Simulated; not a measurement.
# Phonons of MoSe2 (P6_3/mmc) against volume, part 3 of 4

Wanted: Grüneisen parameters and pressure coefficients of the modes of MoSe2 (P6_3/mmc).

DFT PBE+D3(BJ), scalar-relativistic, plane waves, PAW; PAW set soft_1.

So far, mean high-frequency dielectric constant: step 5 (modes at rest) 14.3.

The database entry behind the starting cell has ideal inner coordinates that were not refined, so it need not match the best structure at ambient conditions.

## (7) Modes of this member: 1.06 times the volume at rest

The zone-centre modes follow for 1.06 times the volume at rest, with the response to a field.

Input file input.yaml:

```yaml
crystal:
  lattice:
    - [3.3017186739, 0.0, 0.0]
    - [-1.6508593369, 2.8593722477, 0.0]
    - [0.0, 0.0, 13.2925524454]
  atoms:
    - { symbol: Se, position: [0.3333333333, 0.6666666667, 0.6242676333] }
    - { symbol: Se, position: [0.6666666667, 0.3333333333, 0.1242676333] }
    - { symbol: Se, position: [0.3333333333, 0.6666666667, 0.8757323667] }
    - { symbol: Se, position: [0.6666666667, 0.3333333333, 0.3757323667] }
    - { symbol: Mo, position: [0.3333333333, 0.6666666667, 0.25] }
    - { symbol: Mo, position: [0.6666666667, 0.3333333333, 0.75] }
kpoints:
  mp_grid: { grid: [12, 12, 3] }
hamiltonian:
  xc: pbe
  dispersion: d3bj
  pseudopotentials: { kind: paw, paw: { folder: soft_1 } }
scf:
  occupations: { method: fixed }
output:
  eigenvalues: true
phonons:
  method: dfpt
  dielectric: true
  rigid_motions: translations
```

The run is started by

```sh
$ dft run input.yaml --threads 4 --pin off --max-ram 16384MiB --backend cpu --events-out ev --progress --plain --runs-dir out
```

Numbers of over 12 decimals in the logs are rounded to 6 here.

Output:

```text
[...]
Crystal: 6 atoms, lattice volume = 125.493 Å³
Basis set: ecut = 420 eV, 2517 PW (Γ), exchange–correlation on 48×48×180 points (8 copies of the dense FFT grid, shifted against one another)
Bands: 56, of which v1, the nominal top of the filled ones, is band 46 counted from 1 (45 counted from 0)
Symmetry: 24 space group operations
k-points: 121 of 432 (irreducible under 2 space group operations, time reversal used)
[...]
SCF iter   1: F=—  HF=-31796.600704 eV  |F-HF|=—  |Δ(HF+E_count)|=         —  Δρ=4.11e-2  dr2=5.41e0  ethr=3.10e-3  ⟨swp⟩=4.9  Hψ=20820  notcnv=0  defer=784
[...]
SCF iter  13: F=-31795.235779 eV  HF=-31795.235779 eV  |F-HF|=8.00e-11  |Δ(HF+E_count)|=  5.09e-11  Δρ=1.82e-7  dr2=9.54e-11  ethr=1.00e-12  ⟨swp⟩=6.0  Hψ=30983  notcnv=0
SCF 1 converged in 13 iterations: F = -31795.235779 eV  dr2 = 9.54e-11
[...]
Bands: 47, of which v1, the nominal top of the filled ones, is band 46 counted from 1 (45 counted from 0)
k-points: 84 of 576 (irreducible under 8 space group operations)
[...]
Eigensolver: Dense (84 Hₖ)
SCF iter   1: F=—  HF=-31795.000685 eV  |F-HF|=—  |Δ(HF+E_count)|=         —  Δρ=5.05e-4  dr2=1.11e-4  ethr=1.00e-1
[...]
SCF iter   5: F=-31795.000793 eV  HF=-31795.000793 eV  |F-HF|=1.97e-8  |Δ(HF+E_count)|=   4.45e-7  Δρ=7.53e-6  dr2=9.21e-8  ethr=1.15e-9
SCF 1 converged in 5 iterations: F = -31795.000793 eV  dr2 = 9.21e-8
[...]
SCF converged after 13 iterations
Free energy (F): -31795.235779 eV
[...]
Internal energy: -31795.235779 eV  (E = F + TS)
E sigma→0 (E₀):  -31795.235779 eV
Fermi energy:    11.385354 eV
[...]
--- Band table (eV; the first three rows and the last of 121) ---
  k-point 0: bands = [... 42 lower, 9.9933, 10.4339, 10.4613, 11.3854, 13.9470, 13.9470, 13.9967, 13.9967, ... 6 higher]
  k-point 1: bands = [... 42 lower, 9.9852, 9.9852, 11.0180, 11.3038, 13.9538, 13.9538, 13.9759, 13.9759, ... 6 higher]
  k-point 2: bands = [... 42 lower, 9.9943, 10.4519, 10.6980, 11.2508, 13.7136, 13.7418, 13.7826, 13.8990, ... 6 higher]
  k-point 120: bands = [... 42 lower, 9.3489, 9.4922, 10.6649, 10.7173, 12.7934, 13.0493, 13.4305, 13.4592, ... 6 higher]
[...]
ASR residual: 1.373e-4 → 0.000e0 eV/Å²; symmetrization residual: 7.999e-5 eV/Å²
[...]
ASR residual per site (eV/Å²): 1.37e-4 1.37e-4 1.37e-4 1.37e-4 1.21e-4 1.21e-4
[...]
ε∞ (high-frequency dielectric tensor):
       16.361871    -0.000000    -0.000000
       -0.000000    16.361871     0.000000
       -0.000000     0.000000     6.987001
  ε⁰ (static dielectric tensor: ions relaxed, cell fixed):
       16.887957    -0.000000    -0.000000
       -0.000000    16.887957    -0.000000
       -0.000000    -0.000000     7.064547
  ε⁰ − ε∞ (ionic part):
        0.526086    -0.000000    -0.000000
       -0.000000     0.526086    -0.000000
       -0.000000    -0.000000     0.077546
[...]
Born effective charges Z* (e; rows j = field, columns β = displacement):
    site 0:
         0.88313   -0.00000   -0.00000
        -0.00000    0.88313    0.00000
        -0.00000    0.00000    0.41694
    site 1:
         0.88313   -0.00000    0.00000
        -0.00000    0.88313   -0.00000
         0.00000   -0.00000    0.41694
    site 2:
         0.88313   -0.00000    0.00000
        -0.00000    0.88313   -0.00000
         0.00000   -0.00000    0.41694
    site 3:
         0.88313   -0.00000   -0.00000
        -0.00000    0.88313    0.00000
        -0.00000    0.00000    0.41694
    site 4:
        -1.76626    0.00000    0.00000
         0.00000   -1.76626    0.00000
        -0.00000   -0.00000   -0.83388
    site 5:
        -1.76626    0.00000    0.00000
         0.00000   -1.76626    0.00000
        -0.00000   -0.00000   -0.83388
  Z* charge neutrality: 3.114e-2 e pre-enforcement
  solved inside a basis spanned on kpoints, on 12×12×4 k-points, its susceptibility summed on 16×16×4: ε∞ is read to err by 9.9e-2, Z* by 2.6e-2 e (field_mesh: kpoints solves on kpoints); Z* is corrected for what the basis lacks
  optical modes at Γ without the LO–TO term, one row a degenerate level:
      ω (cm⁻¹)  modes    IR ((D/Å)²/amu)
         20.49      2             0.0000
         30.10      1             0.0000
        163.34      2             0.0000
        164.35      2             0.0000
        235.63      1             0.0000
        238.25      1             0.0000
        279.07      2             0.0000
        279.12      2             4.8232
        343.24      1             0.5375
        345.74      1             0.0000
  optical modes at Γ + LO–TO along q̂ = [1.0000, 0.0000, 0.0000]:
      ω (cm⁻¹)  modes    IR ((D/Å)²/amu)
         20.49      2             0.0000
         30.10      1             0.0000
        163.34      2             0.0000
[...]
optical modes at Γ + LO–TO along q̂ = [0.0000, 1.0000, 0.0000]:
      ω (cm⁻¹)  modes    IR ((D/Å)²/amu)
[...]
343.24      1             0.5375
        345.74      1             0.0000
  optical modes at Γ + LO–TO along q̂ = [0.0000, 0.0000, 1.0000]:
      ω (cm⁻¹)  modes    IR ((D/Å)²/amu)
         20.49      2             0.0000
         30.10      1             0.0000
        163.34      2             0.0000
        164.35      2             0.0000
        235.63      1             0.0000
        238.25      1             0.0000
        279.07      2             0.0000
        279.12      2             4.8232
        345.14      1             0.5375
        345.74      1             0.0000
```

The job ended after 2.9 min (4 threads of Intel Xeon Platinum 8488C (Sapphire Rapids), shared host; peak memory 3.3 GiB).

Numbers from this step:

- sum-rule residual before enforcement: 1.37e-4 eV/Å²
- miss of the charge sum rule: 0.03114 e
- estimated error of the dielectric tensor: 0.09852
- estimated error of the Born charges: 0.02600 e
- highest optical mode at the zone centre (no LO-TO term): 345.7 cm⁻¹
- lowest optical zone-centre mode: 20.49 cm⁻¹
- mean high-frequency dielectric constant: 13.24
- largest Born charge (third of the trace): -1.456 e
- mean static dielectric constant: 13.61
- top of the zone-centre spectrum with the field: 345.7 cm⁻¹

Without the LO-TO term. Patterns of degenerate modes are one choice out of their space. Modes at Γ, with each element's share of the kinetic energy:

```
mode  frequency (cm⁻¹)  symmetry  Se %  Mo %
   1               0.0  acoustic    62    38
   2               0.0  acoustic    62    38
   3               0.0  acoustic    62    38
   4              20.5       E2g    62    38
   5              20.5       E2g    62    38
   6              30.1       B1g    62    38
   7             163.3       E2u   100     0
   8             163.3       E2u   100     0
   9             164.3       E1g   100     0
  10             164.3       E1g   100     0
  11             235.6       B2u   100     0
  12             238.2       A1g   100     0
  13             279.1       E2g    38    62
  14             279.1       E2g    38    62
  15             279.1       E1u    38    62
  16             279.1       E1u    38    62
  17             343.2       A2u    38    62
  18             345.7       B1g    38    62
```

Transverse modes. Lines of the infrared spectrum (strongest = 100):

```
position (cm⁻¹)  lines merged  relative intensity
             20             1                 0.0
             30             1                 0.0
            163             1                 0.0
            164             1                 0.0
            236             1                 0.0
            238             1                 0.0
            279             2                 100
            343             1                  11
            346             1                 0.0
```

Without the LO-TO term the lowest optical mode is real, 20.5 cm⁻¹, and the highest lies at 345.7 cm⁻¹.

Between step 5 and this run (volume ratio 1.06) the value for the mean high-frequency dielectric constant moves from 14.3 to 13.2 (-8 %).

## (8) Relaxation of a member: 0.9 times the volume at rest

The cell is set to 0.9 times the volume at rest, and shape and atoms relax at that volume.

Input file input.yaml:

```yaml
crystal:
  lattice:
    - [3.1937146433, 0.0, 0.0]
    - [-1.5968573217, 2.7658380136, 0.0]
    - [0.0, 0.0, 12.0623781583]
  atoms:
    - { symbol: Se, position: [0.3333333333, 0.6666666667, 0.6117583279] }
    - { symbol: Se, position: [0.6666666667, 0.3333333333, 0.1117583279] }
    - { symbol: Se, position: [0.3333333333, 0.6666666667, 0.8882416721] }
    - { symbol: Se, position: [0.6666666667, 0.3333333333, 0.3882416721] }
    - { symbol: Mo, position: [0.3333333333, 0.6666666667, 0.25] }
    - { symbol: Mo, position: [0.6666666667, 0.3333333333, 0.75] }
kpoints:
  mp_grid: { grid: [12, 12, 3] }
hamiltonian:
  xc: pbe
  dispersion: d3bj
  pseudopotentials: { kind: paw, paw: { folder: soft_1 } }
scf:
  occupations: { method: gaussian, width: 0.02 }
output:
  forces: true
  stress: true
  eigenvalues: true
relax:
  adjacent_minimum: "off"
  f_tol: 0.001
  max_steps: 60
  cell: { stress_tol: 0.01, fix: [volume] }
```

Output:

```text
[...]
Crystal: 6 atoms, lattice volume = 106.551 Å³
Basis set: ecut = 420 eV, 2105 PW (Γ), exchange–correlation on 48×48×162 points (8 copies of the dense FFT grid, shifted against one another)
Bands: 56, of which v1, the nominal top of the filled ones, is band 46 counted from 1 (45 counted from 0)
Symmetry: 24 space group operations
[...]
k-points: 38 of 432
[...]
- [3.197956, 2.8905825229574163e-11, 0.0]
    - [-1.598978, 2.769511, 0.0]
    - [0.0, 0.0, 12.030404]
  atoms:
    - { symbol: Se, position: [0.333333, 0.666667, 0.610227] }
    - { symbol: Se, position: [0.666667, 0.333333, 0.110227] }
    - { symbol: Se, position: [0.333333, 0.666667, 0.889773] }
    - { symbol: Se, position: [0.666667, 0.333333, 0.389773] }
    - { symbol: Mo, position: [0.333333, 0.666667, 0.250000] }
    - { symbol: Mo, position: [0.666667, 0.333333, 0.75] }
[key lines of the parts left out:]
SCF converged after 9 iterations
Free energy (F): -31795.032608 eV
Fermi energy:    14.858859 eV
P = ⅓ Tr σ = 8.0215 GPa (80.215 kbar)
```

Run time: 17 s. Hardware: 4 threads; peak memory 0.61 GiB; 63 s of CPU time.

Step by step:

```
step  energy less that of the first step (eV)  largest force component (eV/Å)  pressure (GPa)  volume (Å³)
   1                                   0.0000                          0.3370            9.62       106.55
   2                                   0.0058                          0.3660            6.29       106.55
   3                                  -0.0108                          0.0377            7.93       106.55
   4                                  -0.0107                          0.0031            7.93       106.55
   5                                  -0.0117                          0.0003            8.02       106.55
   6                                  -0.0117                          0.0000            8.02       106.55
  7*                                  -0.0116                          0.0000            8.02       106.55
```

Relaxation steps marked * repeat the geometry before them on a plane-wave basis chosen anew for their cell, so energy and pressure can jump there. Relaxation steps 2, 4 were tried and not accepted.

The run keeps the 24 symmetry operations that it works with, so distortions that break them were not tested.

```
conventional cell, symmetrised  before   after  change
                         a (Å)   3.194   3.198  +0.1 %
                         b (Å)   3.194   3.198  +0.1 %
                         c (Å)  12.062  12.030  -0.3 %
              volume (Å³/atom)   17.76   17.76  +0.0 %
```

The atoms that moved most (Å, as changes of fractional coordinates times the final cell):

```
atom     dx     dy      dz  length
 Se1  0.000  0.000  -0.018   0.018
 Se2  0.000  0.000  -0.018   0.018
 Se4  0.000  0.000   0.018   0.018
 Se3  0.000  0.000   0.018   0.018
```

Final coordinates:

```xyz
6
Lattice="3.1980 0.0000 0.0000 -1.5990 2.7695 0.0000 0.0000 0.0000 12.0304" Properties=species:S:1:pos:R:3 pbc="T T T"
Se    0.0000    1.8463    7.3413
Se    1.5990    0.9232    1.3261
Se    0.0000    1.8463   10.7043
Se    1.5990    0.9232    4.6891
Mo    0.0000    1.8463    3.0076
Mo    1.5990    0.9232    9.0228
```

This step gave:

* pressure: 8.021 GPa
* gap on the k-mesh: 0.4142 eV
* volume per atom: 17.76 Å³

The largest force component left is 0.0097 meV/Å, at a pressure of 8.02 GPa.

## (9) Zone-centre modes of the member: 0.9 times the volume at rest

The zone-centre modes follow for 0.9 times the volume at rest, with the response to a field.

Input file input.yaml:

```yaml
crystal:
  lattice:
    - [3.1979559143, 0.0, 0.0]
    - [-1.5989779572, 2.769511062, 0.0]
    - [0.0, 0.0, 12.030404053]
  atoms:
    - { symbol: Se, position: [0.3333333333, 0.6666666667, 0.6102272253] }
    - { symbol: Se, position: [0.6666666667, 0.3333333333, 0.1102272253] }
    - { symbol: Se, position: [0.3333333333, 0.6666666667, 0.8897727747] }
    - { symbol: Se, position: [0.6666666667, 0.3333333333, 0.3897727747] }
    - { symbol: Mo, position: [0.3333333333, 0.6666666667, 0.25] }
    - { symbol: Mo, position: [0.6666666667, 0.3333333333, 0.75] }
kpoints:
  mp_grid: { grid: [12, 12, 3] }
hamiltonian:
  xc: pbe
  dispersion: d3bj
  pseudopotentials: { kind: paw, paw: { folder: soft_1 } }
scf:
  occupations: { method: fixed }
output:
  eigenvalues: true
phonons:
  method: dfpt
  dielectric: true
  rigid_motions: translations
```

Output:

```text
[...]
Crystal: 6 atoms, lattice volume = 106.551 Å³
Basis set: ecut = 420 eV, 2105 PW (Γ), exchange–correlation on 48×48×180 points (8 copies of the dense FFT grid, shifted against one another)
Bands: 56, of which v1, the nominal top of the filled ones, is band 46 counted from 1 (45 counted from 0)
Symmetry: 24 space group operations
k-points: 121 of 432 (irreducible under 2 space group operations, time reversal used)
[...]
ω (cm⁻¹)  modes    IR ((D/Å)²/amu)
[...]
optical modes at Γ + LO–TO along q̂ = [0.0000, 1.0000, 0.0000]:
      ω (cm⁻¹)  modes    IR ((D/Å)²/amu)
[...]
optical modes at Γ + LO–TO along q̂ = [0.0000, 0.0000, 1.0000]:
      ω (cm⁻¹)  modes    IR ((D/Å)²/amu)
[...]
292.53      2             0.0000
        293.29      2             5.6815
        361.97      1             1.7040
        365.36      1             0.0000
[key lines of the parts left out:]
SCF converged after 12 iterations
Free energy (F): -31795.032608 eV
Fermi energy:    14.652636 eV
```

Run time: 2.4 min. Hardware: 4 threads; peak memory 2.9 GiB.

Numbers from this step:

| Item | Value |
| --- | --- |
| sum-rule residual before enforcement | 1.66e-4 eV/Å² |
| miss of the charge sum rule | 0.03808 e |
| estimated error of the dielectric tensor | 0.09213 |
| estimated error of the Born charges | 0.03207 e |
| highest optical mode at the zone centre (no LO-TO term) | 365.4 cm⁻¹ |
| lowest optical zone-centre mode | 49.17 cm⁻¹ |
| mean high-frequency dielectric constant | 16.39 |
| largest Born charge (third of the trace) | -1.773 e |
| mean static dielectric constant | 16.92 |
| top of the zone-centre spectrum with the field | 365.4 cm⁻¹ |

Without the LO-TO term. Patterns of degenerate modes are one choice out of their space. The modes at Γ (shares of kinetic energy by element, %):

```
mode  frequency (cm⁻¹)  symmetry  Se %  Mo %
   1               0.0  acoustic    62    38
   2               0.0  acoustic    62    38
   3               0.0  acoustic    62    38
   4              49.2       E2g    62    38
   5              49.2       E2g    62    38
   6              89.5       B1g    60    40
   7             171.3       E2u   100     0
   8             171.3       E2u   100     0
   9             177.6       E1g   100     0
  10             177.6       E1g   100     0
  11             246.4       B2u   100     0
  12             263.0       A1g   100     0
  13             292.5       E2g    38    62
  14             292.5       E2g    38    62
  15             293.3       E1u    38    62
  16             293.3       E1u    38    62
  17             358.3       A2u    38    62
  18             365.4       B1g    40    60
```

Transverse modes. Lines of the infrared spectrum (strongest = 100):

```
position (cm⁻¹)  relative intensity
             49                 0.0
             90                 0.0
            171                 0.0
            178                 0.0
            246                 0.0
            263                 0.0
            292                 0.0
            293                 100
            358                  30
            365                 0.0
```

Without the LO-TO term the lowest optical mode is real, 49.2 cm⁻¹, and the highest lies at 365.4 cm⁻¹.

For the mean high-frequency dielectric constant, step 5 gave 14.3; this run, with volume ratio 0.9, gives 16.4 (+14 %).

[end of part 3 of 4]

[Logs are printed without paths, hosts, clocks, repeated set-up lines and the standing remarks that a program may print on its own settings, such as how far it seeks lower states.]

[Hosts, paths, dates, database ids (printed as entryN), source tags and the programs' standing remarks are cut or masked in the printed files.]
